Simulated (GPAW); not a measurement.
An input for GPAW 26.7.0 (SnS):

```python
import json
import numpy as np
from gpaw.mpi import world
from gpaw.response.g0w0 import G0W0

gw = G0W0('full.gpw',
    filename='gw',
    kpts=[0],
    bands=(18, 22),
    ecut=60.0,
    truncation='2D',
    integrate_gamma='sphere',
    q0_correction=True,
    frequencies={'type': 'nonlinear', 'domega0': 0.15, 'omega2': 15.0},
    eta=0.1,
    nblocksmax=True,
    ecut_extrapolation=True)
gw.calculate()
res = {mode: {k: v for k, v in r.items() if k != 'sigma_eskwn'}
       for mode, r in gw.all_results.items()}

if world.rank == 0:
    with open('result.json', 'w') as f:
        json.dump(res, f, default=lambda x: x.tolist())
```

```sh
mpirun -n 8 gpaw python run.py
```

The stored states that it reads are on a 6×4×1 mesh. The cell holds 4 atoms: 2 Sn and 2 S. Its edges and angles: a = 3.987 Å, b = 4.334 Å, c = 13.900 Å, α = 90.0°, β = 90.0°, γ = 90.0°. It derives from SnS. Vacuum lies along c.

**Question.** How long will it take on 8 MPI ranks of Arm Neoverse V1, shared host, and how much memory?

It took 9.6 min; on shared hardware allow 4.8 min to 19 min. Peak host memory was 3.6 GiB.

The screening grows as filled bands × empty bands × pairs of k points, times the square of the screening basis for the matrix.

[Paths, hosts, dates, memory and timing lines, banners, echoed tables and standing remarks are left out of the program output.]

[Logs are printed without paths, hosts, clocks, repeated set-up lines and the standing remarks that a program may print on its own settings, such as how far it seeks lower states.]

[Runs of the session that timed out or met a known fault of the program may be left out.]

[Hosts, paths, dates, database ids (printed as entryN), source tags and the programs' standing remarks are cut or masked in the printed files.]
